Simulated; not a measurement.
## TlSe (Pm-3m): from the cell to its phonons

How does TlSe (Pm-3m) vibrate, and is this structure a minimum?

Method: DFT PBEsol, scalar-relativistic, plane waves, PAW; PAW set soft_1.

## (1) The structure

Symmetry: Pm-3m, No. 221, cubic system. The conventional cell has a = 3.753 Å, b = 3.753 Å, c = 3.753 Å, α = 90.00°, β = 90.00°, γ = 90.00°. Tl has 8 Se at 3.25 Å nearest. Se has 8 Tl at 3.25 Å nearest. Farther neighbours and most contacts between anions are not listed.

## (2) Relaxation

Harmonic phonons are second derivatives at a point where the forces vanish, and they are wanted at zero stress, so atoms and cell are relaxed first.

The input, input.yaml:

```yaml
crystal:
  lattice:
    - [3.752654, 0.0, 0.0]
    - [0.0, 3.752654, 0.0]
    - [0.0, 0.0, 3.752654]
  atoms:
    - { symbol: Tl, position: [0.5, 0.5, 0.5] }
    - { symbol: Se, position: [0.0, 0.0, 0.0] }
kpoints:
  mp_grid: { grid: [12, 12, 12] }
hamiltonian:
  xc: pbesol
  pseudopotentials: { kind: paw, paw: { folder: soft_1 }, xc_functional: pbe }
scf:
  occupations: { method: gaussian, width: 0.1 }
output:
  forces: true
  stress: true
  eigenvalues: true
relax:
  adjacent_minimum: "off"
  f_tol: 0.005
  max_steps: 80
  cell: { stress_tol: 0.05 }
```

The run is started by

```console
$ dft run input.yaml --threads 4 --pin off --max-ram 10240MiB --backend cpu --events-out ev --progress --plain --runs-dir out
```

Numbers of over 12 decimals in the logs are rounded to 6 here.

What it wrote:

```text
Engine: dft, aarch64-unknown-linux-gnu
Pseudopotentials: kind: paw
Pseudopotential: Tl, paw, valence charge 13, recommended cutoff 420 eV (normal), soft_1/Tl.paw
Pseudopotential: Se, paw, valence charge 16, recommended cutoff 420 eV (normal), soft_1/Se.paw
Functional definition: PBEsol
  exchange = pbesol_x
  correlation = pbesol_c
Crystal: 2 atoms, lattice volume = 52.846 Å³
Basis set: ecut = 420 eV, 1021 PW (Γ), exchange–correlation on 54×54×54 points (8 copies of the dense FFT grid, shifted against one another)
Bands: 19, of which v1, the nominal top of the filled ones, is band 15 counted from 1 (14 counted from 0)
Symmetry: 48 space group operations
Space group: Pm-3m (ITA 221), of the structure as read, at distance tolerance 3.8e-5 Å
k-points: 84 of 1728
Non-local potential: Tl, projectors of the file, l = 0: 2, l = 1: 2, l = 2: 2, l = 3: 1
Non-local potential: Se, projectors of the file, l = 0: 2, l = 1: 2, l = 2: 3, l = 3: 1
PAW form: soft (Blöchl's): semilocal exchange-correlation on the pseudo side does not see the compensation charge
PAW frozen core: Tl, regenerated for the run's functional, and the local potential with it (the file was generated under x = pbe(κ = 0.804, μ = 0.219515), c = pbe(β = 0.066725))
PAW frozen core: Se, regenerated for the run's functional, and the local potential with it (the file was generated under x = pbe(κ = 0.804, μ = 0.219515), c = pbe(β = 0.066725))
PAW one-centre angular grid: Tl, 590 points (default); XC on 64 Gauss nodes
PAW one-centre angular grid: Se, 590 points (default); XC on 64 Gauss nodes
Initial density: superposition of atomic densities (chi_scale 0.1, normalization cell, long waves kept (reshape's long-wave potential 0.00 eV rms))
Initial wavefunctions: pseudopotential atomic-orbital guess
Functional: x = pbesol(κ = 0.804, μ = 0.123457), c = pbesol(β = 0.046)
SCF iter   1: F=—  HF=-16722.774528 eV  |F-HF|=—  |Δ(HF+E_count)|=         —  Δρ=4.42e-2  dr2=2.12e0  ethr=3.10e-3  ⟨swp⟩=5.9  Hψ=7635  notcnv=0
preconditioner: auto → Kerker (q_TF=auto, 2.469 Å⁻¹)  [metal: Δε(μ)=0.027 eV  Ē_g=13.629 eV  σ=0.100 eV  W_gap=0.15  n_scr=18 (ndim 8)  ℏωp=22.3 eV  f_vac=0.000  D(μ)=1.67/eV (n_scr^D=18)]
SCF iter   2: F=—  HF=-16722.227881 eV  |F-HF|=—  |Δ(HF+E_count)|=   5.47e-1  Δρ=2.20e-2  dr2=5.02e-1  ethr=3.10e-3  ⟨swp⟩=3.1  Hψ=3828  notcnv=0  defer=11
SCF iter   3: F=—  HF=-16722.035894 eV  |F-HF|=—  |Δ(HF+E_count)|=   1.92e-1  Δρ=5.30e-3  dr2=1.76e-2  ethr=1.73e-3  ⟨swp⟩=3.2  Hψ=3190  notcnv=0  defer=11
SCF iter   4: F=—  HF=-16722.027965 eV  |F-HF|=—  |Δ(HF+E_count)|=   7.93e-3  Δρ=1.74e-3  dr2=9.52e-4  ethr=6.07e-5  ⟨swp⟩=2.0  Hψ=3844  notcnv=0  defer=19
SCF iter   5: F=—  HF=-16722.027945 eV  |F-HF|=—  |Δ(HF+E_count)|=   1.97e-5  Δρ=4.04e-4  dr2=1.24e-4  ethr=3.28e-6  ⟨swp⟩=2.0  Hψ=2968  notcnv=0  defer=19
SCF iter   6: F=—  HF=-16722.027921 eV  |F-HF|=—  |Δ(HF+E_count)|=   2.38e-5  Δρ=1.43e-4  dr2=1.49e-5  ethr=4.28e-7  ⟨swp⟩=2.0  Hψ=1997  notcnv=0  defer=19
SCF iter   7: F=—  HF=-16722.027929 eV  |F-HF|=—  |Δ(HF+E_count)|=   7.60e-6  Δρ=1.87e-5  dr2=1.27e-7  ethr=5.12e-8  ⟨swp⟩=2.0  Hψ=2378  notcnv=0  defer=19
SCF iter   8: F=-16722.027929 eV  HF=-16722.027929 eV  |F-HF|=2.42e-9  |Δ(HF+E_count)|=   2.07e-8  Δρ=3.36e-6  dr2=5.05e-9  ethr=3.45e-10  ⟨swp⟩=5.8  Hψ=7157  notcnv=0
SCF 1 converged in 8 iterations: F = -16722.027929 eV  dr2 = 5.05e-9
  greatest PAW one-centre occupation: 1.000 electrons in one spin orbital (limit 2), on the Se atom at site 1 (counted from 0), in its partial waves of l = 2
relax step   1: F+E_penalty+E_count = -16722.02792905 eV  Δ(F+E_penalty+E_count) = +0.000e0 eV  max|allowed force component| = 5.243e-30 eV/Å  Δτ_max = 0.0000 Å  P = -3.225 GPa  Ω = 52.846 Å³  (8 SCF iters, dr2 threshold 1.00e-7 eV, accepted)
Crystal: 2 atoms, lattice volume = 48.974 Å³
Basis set: ecut = 420 eV, 949 PW (Γ), exchange–correlation on 54×54×54 points (8 copies of the dense FFT grid, shifted against one another)
Initial density: handed on by an earlier stage of this run
Initial wavefunctions: those handed on with the density
iter 1 solved again at ethr=6.03e-6 eV; its pass at ethr=3.10e-3 eV (dr2=1.75e-3 eV) is discarded
SCF iter   1: F=—  HF=-16722.074058 eV  |F-HF|=—  |Δ(HF+E_count)|=         —  Δρ=1.66e-3  dr2=1.76e-3  ethr=6.03e-6  ⟨swp⟩=1.3  Hψ=9208  notcnv=0
preconditioner: auto → Kerker (q_TF=auto, 2.500 Å⁻¹)  [metal: Δε(μ)=0.008 eV  Ē_g=13.377 eV  σ=0.100 eV  W_gap=0.04  n_scr=18 (ndim 8)  ℏωp=23.1 eV  f_vac=0.000  D(μ)=1.87/eV (n_scr^D=18)]
SCF iter   2: F=—  HF=-16722.073671 eV  |F-HF|=—  |Δ(HF+E_count)|=   3.87e-4  Δρ=9.59e-4  dr2=5.02e-4  ethr=6.03e-6  ⟨swp⟩=1.0  Hψ=1598  notcnv=0
SCF iter   3: F=—  HF=-16722.073521 eV  |F-HF|=—  |Δ(HF+E_count)|=   1.50e-4  Δρ=1.77e-4  dr2=1.04e-5  ethr=1.73e-6  ⟨swp⟩=2.0  Hψ=2788  notcnv=0
SCF iter   4: F=—  HF=-16722.073521 eV  |F-HF|=—  |Δ(HF+E_count)|=   2.04e-7  Δρ=8.61e-5  dr2=3.09e-6  ethr=3.60e-8  ⟨swp⟩=2.0  Hψ=2825  notcnv=0
SCF iter   5: F=—  HF=-16722.073522 eV  |F-HF|=—  |Δ(HF+E_count)|=   7.93e-7  Δρ=2.27e-5  dr2=2.24e-7  ethr=1.07e-8  ⟨swp⟩=2.0  Hψ=2156  notcnv=0
SCF iter   6: F=-16722.073522 eV  HF=-16722.073522 eV  |F-HF|=6.39e-9  |Δ(HF+E_count)|=   6.83e-8  Δρ=5.15e-6  dr2=1.74e-8  ethr=6.90e-10  ⟨swp⟩=3.2  Hψ=4444  notcnv=0
SCF 2 converged in 6 iterations: F = -16722.073522 eV  dr2 = 1.74e-8
relax step   2: F+E_penalty+E_count = -16722.07352178 eV  Δ(F+E_penalty+E_count) = -4.559e-2 eV  max|allowed force component| = 6.837e-30 eV/Å  Δτ_max = 0.0000 Å  P = -0.259 GPa  Ω = 48.974 Å³  energy of the carried Pulay correction = +2.795e-4 eV  (6 SCF iters, dr2 threshold 2.00e-7 eV, accepted)
Crystal: 2 atoms, lattice volume = 48.663 Å³
iter 1 solved again at ethr=5.67e-8 eV; its pass at ethr=3.10e-3 eV (dr2=1.64e-5 eV) is discarded
SCF iter   1: F=—  HF=-16722.073741 eV  |F-HF|=—  |Δ(HF+E_count)|=         —  Δρ=1.39e-4  dr2=1.05e-5  ethr=5.67e-8  ⟨swp⟩=2.1  Hψ=8807  notcnv=0
preconditioner: auto → Kerker (q_TF=auto, 2.503 Å⁻¹)  [metal: Δε(μ)=0.016 eV  Ē_g=13.391 eV  σ=0.100 eV  W_gap=0.09  n_scr=18 (ndim 8)  ℏωp=23.2 eV  f_vac=0.000  D(μ)=1.79/eV (n_scr^D=18)]
SCF iter   2: F=—  HF=-16722.073746 eV  |F-HF|=—  |Δ(HF+E_count)|=   4.93e-6  Δρ=8.18e-5  dr2=3.12e-6  ethr=3.63e-8  ⟨swp⟩=1.0  Hψ=1596  notcnv=0
SCF iter   3: F=-16722.073745 eV  HF=-16722.073745 eV  |F-HF|=4.29e-8  |Δ(HF+E_count)|=   8.38e-7  Δρ=1.45e-5  dr2=7.10e-8  ethr=5.78e-10  ⟨swp⟩=3.1  Hψ=6356  notcnv=0
SCF 3 converged in 3 iterations: F = -16722.073745 eV  dr2 = 7.10e-8
relax step   3: F+E_penalty+E_count = -16722.07374502 eV  Δ(F+E_penalty+E_count) = -2.232e-4 eV  max|allowed force component| = 1.367e-29 eV/Å  Δτ_max = 0.0000 Å  P = +0.056 GPa  Ω = 48.663 Å³  energy of the carried Pulay correction = +3.029e-4 eV  (3 SCF iters, dr2 threshold 1.68e-7 eV, accepted)
[...]
relax step   4: F+E_penalty+E_count = -16722.07375023 eV  Δ(F+E_penalty+E_count) = -5.212e-6 eV  max|allowed force component| = 4.733e-30 eV/Å  Δτ_max = 0.0000 Å  P = -0.001 GPa  Ω = 48.718 Å³  energy of the carried Pulay correction = +2.987e-4 eV  (3 SCF iters, dr2 threshold 7.80e-9 eV, accepted)
Basis set: ecut = 420 eV, 949 PW (Γ), exchange–correlation on 50×50×50 points (8 copies of the dense FFT grid, shifted against one another)
Initial wavefunctions: pseudopotential atomic-orbital guess (no wavefunctions were taken with the density)
iter 1 solved again at ethr=4.49e-8 eV; its pass at ethr=3.10e-3 eV (dr2=1.30e-5 eV) is discarded
SCF iter   1: F=—  HF=-16722.073446 eV  |F-HF|=—  |Δ(HF+E_count)|=         —  Δρ=4.74e-5  dr2=1.79e-7  ethr=4.49e-8  ⟨swp⟩=3.0  Hψ=11997  notcnv=0
SCF iter   2: F=—  HF=-16722.073457 eV  |F-HF|=—  |Δ(HF+E_count)|=   1.16e-5  Δρ=2.63e-5  dr2=7.02e-8  ethr=6.18e-10  ⟨swp⟩=2.0  Hψ=2818  notcnv=0
SCF iter   3: F=—  HF=-16722.073457 eV  |F-HF|=—  |Δ(HF+E_count)|=   8.86e-8  Δρ=7.93e-6  dr2=7.68e-9  ethr=2.42e-10  ⟨swp⟩=2.1  Hψ=2405  notcnv=0
SCF iter   4: F=—  HF=-16722.073457 eV  |F-HF|=—  |Δ(HF+E_count)|=   3.72e-9  Δρ=9.49e-7  dr2=2.75e-10  ethr=2.65e-11  ⟨swp⟩=2.0  Hψ=2782  notcnv=0
SCF iter   5: F=—  HF=-16722.073457 eV  |F-HF|=—  |Δ(HF+E_count)|=  4.37e-11  Δρ=2.03e-7  dr2=1.07e-11  ethr=1.00e-12  ⟨swp⟩=3.9  Hψ=7394  notcnv=0
SCF iter   6: F=-16722.073457 eV  HF=-16722.073457 eV  |F-HF|=1.46e-11  |Δ(HF+E_count)|=  1.09e-11  Δρ=2.73e-8  dr2=5.18e-13  ethr=1.00e-12  ⟨swp⟩=5.0  Hψ=6260  notcnv=0
SCF 5 converged in 6 iterations: F = -16722.073457 eV  dr2 = 5.18e-13
relax step   5: F+E_penalty+E_count = -16722.07345735 eV  Δ(F+E_penalty+E_count) = +2.929e-4 eV  max|allowed force component| = 2.275e-29 eV/Å  Δτ_max = 0.0000 Å  P = -0.002 GPa  Ω = 48.718 Å³  stress off target by 1.90e-3 GPa  SCF on the basis re-selected at this cell (its energy is not comparable with the rows above)  (6 SCF iters)
basis re-selected at this cell: Δ(F+E_penalty+E_count) = +2.929e-4 eV, ΔP = -0.001 GPa vs the last step (what re-selecting the basis moved, of the pressure what is left beyond the Pulay correction that the steps carried, after the strain that the cell walked since its last selection, with what the two solves' SCF thresholds leave and, on support functions, any second-order correction that the steps lacked; it is no measure of the basis error at this ecutwfc). The dense FFT grid was sized anew with the basis: this SCF ran on 25×25×25 points, the steps before it on 27×27×27, so part of this shift can come from that change (see relax.cell in the input reference). [rest of the remark cut]
SCF converged after 6 iterations
Free energy (F): -16722.073457 eV
Harris-Foulkes:  -16722.073457 eV  (|F-HF|=1.46e-11)
Internal energy: -16722.064488 eV  (E = F + TS)
E sigma→0 (E₀):  -16722.068973 eV
Entropy (-TS):   -0.008969 eV (-4.485 meV/atom)
Fermi energy:    9.789378 eV
--- Per-component energies (eV) ---
  E_band       = -339.288447
  E_kinetic    = 377.118343
  E_local      = -3237.161435  (includes V_loc(G=0)·N_el)
  E_nonlocal   = -34.457119
  E_hartree    = 1600.191221
  E_xc         = -268.352687
  E_vxc        = -212.955683  (∫ρ·V_xc dr)
  E_paw        = -12125.669967  (= ΣΔE_a)
  E_vpaw       = -432.214592  (= ΣTr[D̂ρ^β])
  E_aug_tail   = -0.000398  (compensation charges beyond the density's cutoff)
  E_ewald      = -3034.779231
  E_core_change = 1.046784  (= ΣΔE_core)
  E_smearing   = -0.008969  (= −TS)
  E_closure    = -0.000000  (closes the sum)
  Σ components = -16722.073457   (vs F -16722.073457, Δ=0.00e0)
--- Forces (eV/Å), atoms counted from 1 ---
  atom   1  Tl     0.00000000     0.00000000    -0.00000000
  atom   2  Se    -0.00000000    -0.00000000     0.00000000
  max |Σ_I F_I| component: 4.50e-29 eV/Å
--- Stress (GPa, compression-positive) ---
       -0.001897       0.000000      -0.000000
        0.000000      -0.001897      -0.000000
       -0.000000      -0.000000      -0.001897
  P = ⅓ Tr σ = -0.0019 GPa (-0.019 kbar)
--- Band table (eV; the first three rows and the last of 84) ---
  k-point 0: bands = [... 11 lower, 5.2957, 8.5898, 8.5898, 8.5898, 15.8969, 15.8969, 18.6209, 18.6209]
  k-point 1: bands = [... 11 lower, 5.0763, 8.6563, 8.6563, 8.6827, 15.9317, 16.0468, 18.2940, 18.3634]
  k-point 2: bands = [... 11 lower, 4.5242, 8.8466, 8.8466, 8.9339, 15.8338, 16.0334, 17.6984, 17.6984]
  k-point 83: bands = [... 11 lower, 7.0118, 7.7296, 7.7296, 7.7296, 10.5550, 10.5550, 10.5550, 25.5418]
--- Relaxed structure (4 steps of the walk, 4 accepted, 1 SCFs on fresh bases) ---
  F+E_penalty+E_count = -16722.07345735 eV   max|allowed force component| = 2.275e-29 eV/Å   (the final SCF, on the basis selected at the relaxed cell)
  cell:  # Å, volume = 48.7177 Å³
    - [3.652264, 0, 0]
    - [0, 3.652264, 0.0]
    - [0, 0.0, 3.652264]
  atoms:
    - { symbol: Tl, position: [0.500000, 0.5, 0.5] }
    - { symbol: Se, position: [0, 0, 0] }
```

It took 7.6 s on 4 threads of Arm Neoverse V1, shared host; peak memory 0.41 GiB; 28 s of CPU time.

Relaxation path:

```tsv
step	energy less that of the first step (eV)	largest force component (eV/Å)	pressure (GPa)	volume (Å³)
1	0.0000	0.0000	-3.23	52.85
2	-0.0456	0.0000	-0.26	48.97
3	-0.0458	0.0000	0.06	48.66
4	-0.0458	0.0000	0.00	48.72
5*	-0.0455	0.0000	0.00	48.72
```

Relaxation steps marked * repeat the geometry before them on a plane-wave basis chosen anew for their cell, so energy and pressure can jump there.

Forces are held to the 48 operations that the run works with; a distortion that breaks them can't arise in this run.

```tsv
conventional cell, symmetrised	before	after	change
a (Å)	3.753	3.652	-2.7 %
b (Å)	3.753	3.652	-2.7 %
c (Å)	3.753	3.652	-2.7 %
volume (Å³/atom)	26.42	24.36	-7.8 %
```

Final coordinates:

```
Tl Se
1.0
     3.65226    0.00000    0.00000
     0.00000    3.65226    0.00000
     0.00000    0.00000    3.65226
Tl Se
1 1
Direct
  0.50000 0.50000 0.50000
  0.00000 0.00000 0.00000
```

This step gave:

```
pressure          : -0.001897 GPa
volume per atom   : 24.36 Å³
gap on the k-mesh : 0 eV
```

In this step the volume went from 26.42 to 24.36 Å³/atom.

## (3) Tight relaxation

Phonons need a cell at rest on their own settings, so the relaxation is repeated with tight tolerances on forces and stress, using the mesh and the filling of the phonon run that follows.

input.yaml, the sections that differ from step 2:

```yaml
crystal:
  lattice:
    - [3.6522643581, 0.0, 0.0]
    - [0.0, 3.6522643581, 0.0]
    - [0.0, 0.0, 3.6522643581]
  atoms:
    - { symbol: Tl, position: [0.5, 0.5, 0.5] }
    - { symbol: Se, position: [0.0, 0.0, 0.0] }
scf:
  occupations: { method: methfessel_paxton, width: 0.2 }
relax:
  adjacent_minimum: "off"
  f_tol: 0.001
  max_steps: 60
  cell: { stress_tol: 0.01 }
# kpoints, hamiltonian, output: as in step 2
```

What it wrote:

```text
[...]
Crystal: 2 atoms, lattice volume = 48.718 Å³
Basis set: ecut = 420 eV, 949 PW (Γ), exchange–correlation on 50×50×50 points (8 copies of the dense FFT grid, shifted against one another)
Bands: 19, of which v1, the nominal top of the filled ones, is band 15 counted from 1 (14 counted from 0)
Symmetry: 48 space group operations
[...]
k-points: 84 of 1728
[...]
k-point 83: bands = [... 11 lower, 7.0179, 7.7337, 7.7337, 7.7337, 10.5592, 10.5592, 10.5592, 25.5504]
--- Relaxed structure (2 steps of the walk, 2 accepted, 1 SCFs on fresh bases) ---
[...]
cell:  # Å, volume = 48.7018 Å³
    - [3.651868, 0, 0]
    - [0, 3.651868, 0.0]
    - [0, 0.0, 3.651868]
  atoms:
    - { symbol: Tl, position: [0.500000, 0.500000, 0.500000] }
    - { symbol: Se, position: [0, 0, 0] }
[key lines of the parts left out:]
SCF converged after 5 iterations
Free energy (F): -16722.069852 eV
Fermi energy:    9.787211 eV
P = ⅓ Tr σ = 0.0020 GPa (0.020 kbar)
```

Wall time 4.5 s (4 threads); peak memory 0.4 GiB.

Little changed from the start: no atom moved by 0.005 Å and no cell edge by 0.1 %.

Numbers from this step:

* pressure: 0.002046 GPa
* volume per atom: 24.35 Å³

The forces vanish by symmetry and the pressure is 0.002 GPa, within the tolerances set. The cell now holds 24.35 Å³/atom.

## (4) Modes at Γ

The zone centre comes first: it holds the modes that light can see, as far as symmetry allows. No field response is asked, since the mesh shows no gap.

input.yaml, the sections that differ from step 3:

```yaml
crystal:
  lattice:
    - [3.6518677249, 0.0, 0.0]
    - [0.0, 3.6518677249, 0.0]
    - [0.0, 0.0, 3.6518677249]
  atoms:
    - { symbol: Tl, position: [0.5, 0.5, 0.5] }
    - { symbol: Se, position: [0.0, 0.0, 0.0] }
output:
  eigenvalues: true
phonons:
  method: dfpt
# kpoints, hamiltonian, scf: as in step 3
# relax: removed
```

What it wrote:

```text
[...]
Crystal: 2 atoms, lattice volume = 48.702 Å³
Basis set: ecut = 420 eV, 949 PW (Γ), exchange–correlation on 50×50×50 points (8 copies of the dense FFT grid, shifted against one another)
Bands: 19, of which v1, the nominal top of the filled ones, is band 15 counted from 1 (14 counted from 0)
Symmetry: 48 space group operations
k-points: 196 of 1728 (irreducible under 8 space group operations, time reversal used)
[...]
SCF iter   1: F=—  HF=-16722.746960 eV  |F-HF|=—  |Δ(HF+E_count)|=         —  Δρ=4.46e-2  dr2=1.88e0  ethr=3.10e-3  ⟨swp⟩=5.5  Hψ=17073  notcnv=0
[...]
SCF iter  11: F=-16722.069852 eV  HF=-16722.069852 eV  |F-HF|=1.09e-11  |Δ(HF+E_count)|=  1.82e-11  S|Δr|=    0.00e0  Δρ=2.89e-8  dr2=4.45e-13  ethr=1.00e-12  ⟨swp⟩=5.1  Hψ=14513  notcnv=0
SCF 1 converged in 11 iterations: F = -16722.069852 eV  dr2 = 4.45e-13
[...]
DFPT response loops at Γ: preconditioner auto → Kerker (q_TF=auto, 2.502 Å⁻¹) (partly filled bands, converged f_vac=0.000); β = 1.00, the filter's whole step (`scf.mixing.beta` (0.50) is not read by the response loops under this deck's `scf.mixing.preconditioner`; to damp them name `kerker` or `kerker_dos`, under which they read `scf.mixing.beta`, and type it under 1.00, their step now; both keys bind the ground state too); Broyden in place of MSR1
SCF converged after 11 iterations
[...]
Free energy (F): -16722.069852 eV
[...]
Internal energy: -16722.067171 eV  (E = F + TS)
E sigma→0 (E₀):  -16722.069182 eV
Entropy (-TS):   -0.002681 eV (-1.341 meV/atom)
Fermi energy:    9.787211 eV
[...]
--- Band table (eV; the first three rows and the last of 196) ---
  k-point 0: bands = [... 11 lower, 5.3015, 8.5938, 8.5938, 8.5938, 15.9018, 15.9018, 18.6285, 18.6285]
  k-point 1: bands = [... 11 lower, 5.0817, 8.6604, 8.6604, 8.6870, 15.9366, 16.0520, 18.3014, 18.3709]
  k-point 2: bands = [... 11 lower, 4.5291, 8.8507, 8.8507, 8.9387, 15.8401, 16.0382, 17.7053, 17.7053]
  k-point 195: bands = [... 11 lower, 7.0179, 7.7337, 7.7337, 7.7337, 10.5592, 10.5592, 10.5592, 25.5504]
--- Phonons (Γ-DFPT): 2 representative perturbations + reference, on 196 of 1728 k-points (Σ response iterations 6) ---
  k mesh reduced under 8 symmetry operations, with k and −k counted as one. Each operation leaves every solved perturbation unchanged. A smaller set is not used because it would not reduce the number of displacements times k-points to solve
  ASR residual: 1.942e-5 → 0.000e0 eV/Å²; symmetrization residual: 1.361e-5 eV/Å²
  ASR residual per site (eV/Å²): 6.83e-6 1.94e-5
  Γ frequencies (cm⁻¹): 0.00 0.00 0.00 48.01 48.01 48.01
  non-analytic LO–TO correction: not included (Born effective charges unavailable; polar crystals: no LO–TO splitting at Γ)
```

Run time: 16 s. Hardware: 4 threads; peak memory 0.79 GiB.

Numbers from this step:

| Quantity | Value |
| --- | --- |
| sum-rule residual before enforcement | 1.94e-5 eV/Å² |
| point group | m-3m |
| highest optical mode at the zone centre (no LO-TO term) | 48.01 cm⁻¹ |
| lowest optical zone-centre mode | 48.01 cm⁻¹ |

Patterns of degenerate modes are one choice out of their space. The modes at Γ (shares of kinetic energy by element, %):

```tsv
mode	frequency (cm⁻¹)	symmetry	Tl %	Se %
1	0.0	acoustic	72	28
2	0.0	acoustic	72	28
3	0.0	acoustic	72	28
4	48.0	T1u	28	72
5	48.0	T1u	28	72
6	48.0	T1u	28	72
```

Displacements in mode 4 (48.0 cm⁻¹), the largest set to 1:
```
Tl1  0.00  0.06 -0.39
Se2  0.00 -0.17  1.00
```

Before it was imposed, the acoustic sum rule was missed by 1.9e-5 eV/Å². Small misses are needed for a sound result but don't prove that mesh and cutoff are converged. The lowest optical mode is real, 48.0 cm⁻¹.

(Continued in part 2 of 2.)

[Logs are printed without paths, hosts, clocks, repeated set-up lines and the standing remarks that a program may print on its own settings, such as how far it seeks lower states.]

[Hosts, paths, dates, database ids (printed as entryN), source tags and the programs' standing remarks are cut or masked in the printed files.]
